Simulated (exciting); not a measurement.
Two BSE runs for the F K edge of MgF2, space group Pnnm. Run A: exciting, all-electron LAPW+lo, LDA, exchange and screened direct term (singlet BSE), 3×3×5 shifted k points, 25 conduction bands, |G+q| up to 3 bohr⁻¹, full RPA screening with nempty = 50, Lorentzian half width 0.45 eV. Run B has a fault in its input.

Energy from the Kohn–Sham onset, core level to the lowest empty state found on the meshes used; one zero for both, scaled to A's maximum:

| E (eV) | A | B |
| --- | --- | --- |
| -6.0 | 0.02 | 0.03 |
| -5.5 | 0.02 | 0.04 |
| -5.0 | 0.02 | 0.05 |
| -4.5 | 0.02 | 0.06 |
| -4.0 | 0.03 | 0.09 |
| -3.5 | 0.04 | 0.14 |
| -3.0 | 0.05 | 0.23 |
| -2.5 | 0.07 | 0.45 |
| -2.0 | 0.10 | 1.18 |
| -1.5 | 0.16 | 2.04 |
| -1.0 | 0.34 | 1.31 |
| -0.5 | 0.68 | 0.84 |
| 0.0 | 0.96 | 0.65 |
| 0.5 | 0.95 | 0.68 |
| 1.0 | 0.84 | 0.57 |
| 1.5 | 0.89 | 0.50 |
| 2.0 | 0.77 | 0.47 |
| 2.5 | 0.76 | 0.43 |
| 3.0 | 0.68 | 0.36 |
| 3.5 | 0.60 | 0.34 |
| 4.0 | 0.53 | 0.34 |
| 4.5 | 0.56 | 0.29 |
| 5.0 | 0.52 | 0.22 |
| 5.5 | 0.45 | 0.18 |
| 6.0 | 0.34 | 0.15 |
| 6.5 | 0.24 | 0.13 |
| 7.0 | 0.20 | 0.14 |
| 7.5 | 0.20 | 0.14 |
| 8.0 | 0.20 | 0.12 |
| 8.5 | 0.18 | 0.10 |
| 9.0 | 0.15 | 0.10 |
| 9.5 | 0.12 | 0.10 |
| 10.0 | 0.12 | 0.11 |
| 10.5 | 0.12 | 0.10 |
| 11.0 | 0.13 | 0.09 |
| 11.5 | 0.13 | 0.09 |
| 12.0 | 0.11 | 0.09 |
| 12.5 | 0.10 | 0.09 |
| 13.0 | 0.10 | 0.11 |
| 13.5 | 0.11 | 0.14 |
| 14.0 | 0.14 | 0.16 |
| 14.5 | 0.17 | 0.17 |
| 15.0 | 0.18 | 0.19 |
| 15.5 | 0.20 | 0.20 |
| 16.0 | 0.23 | 0.16 |
| 16.5 | 0.21 | 0.14 |
| 17.0 | 0.18 | 0.14 |
| 17.5 | 0.18 | 0.14 |
| 18.0 | 0.18 | 0.13 |
| 18.5 | 0.17 | 0.12 |
| 19.0 | 0.17 | 0.11 |

Question: What most likely went wrong in run B?

Far too few empty states in the screening (empty states in the screening from 50 to 3). Against run A the r.m.s. difference is 94 %. Moving the earlier curve by -1.8 eV leaves 45 %. The highest maximum lies at -1.5 eV (2.05), against 0.2 eV (1.00). The first bright state moves from -0.75 to -1.72 eV. Too few states underscreen, so the attraction is too strong. Other settings could leave a like mark; this is the change that was made.

Wall times in the study that this comes from, which may hold more runs than are used here (exciting, LDA, LAPW, MgF2, 6 atoms), all on 2 MPI ranks of Arm Neoverse V1, shared host:

| run | k-mesh | empty bands | runs | wall time |
| --- | --- | --- | --- | --- |
| SCF | 4×3×5 | – | 2 | 1.9 to 2.3 min each |
| core-level BSE | 3×3×5 | 25 | 1 | 20 min |
| core-level BSE, from stored matrix elements (altered settings) | 3×3×5 | 25 | 1 | 8.3 min |

Each time is that of one step. Some steps read the files of earlier runs, which need not all be listed here.

[Hosts, paths, dates, database ids (printed as entryN), source tags and the programs' standing remarks are cut or masked in the printed files.]
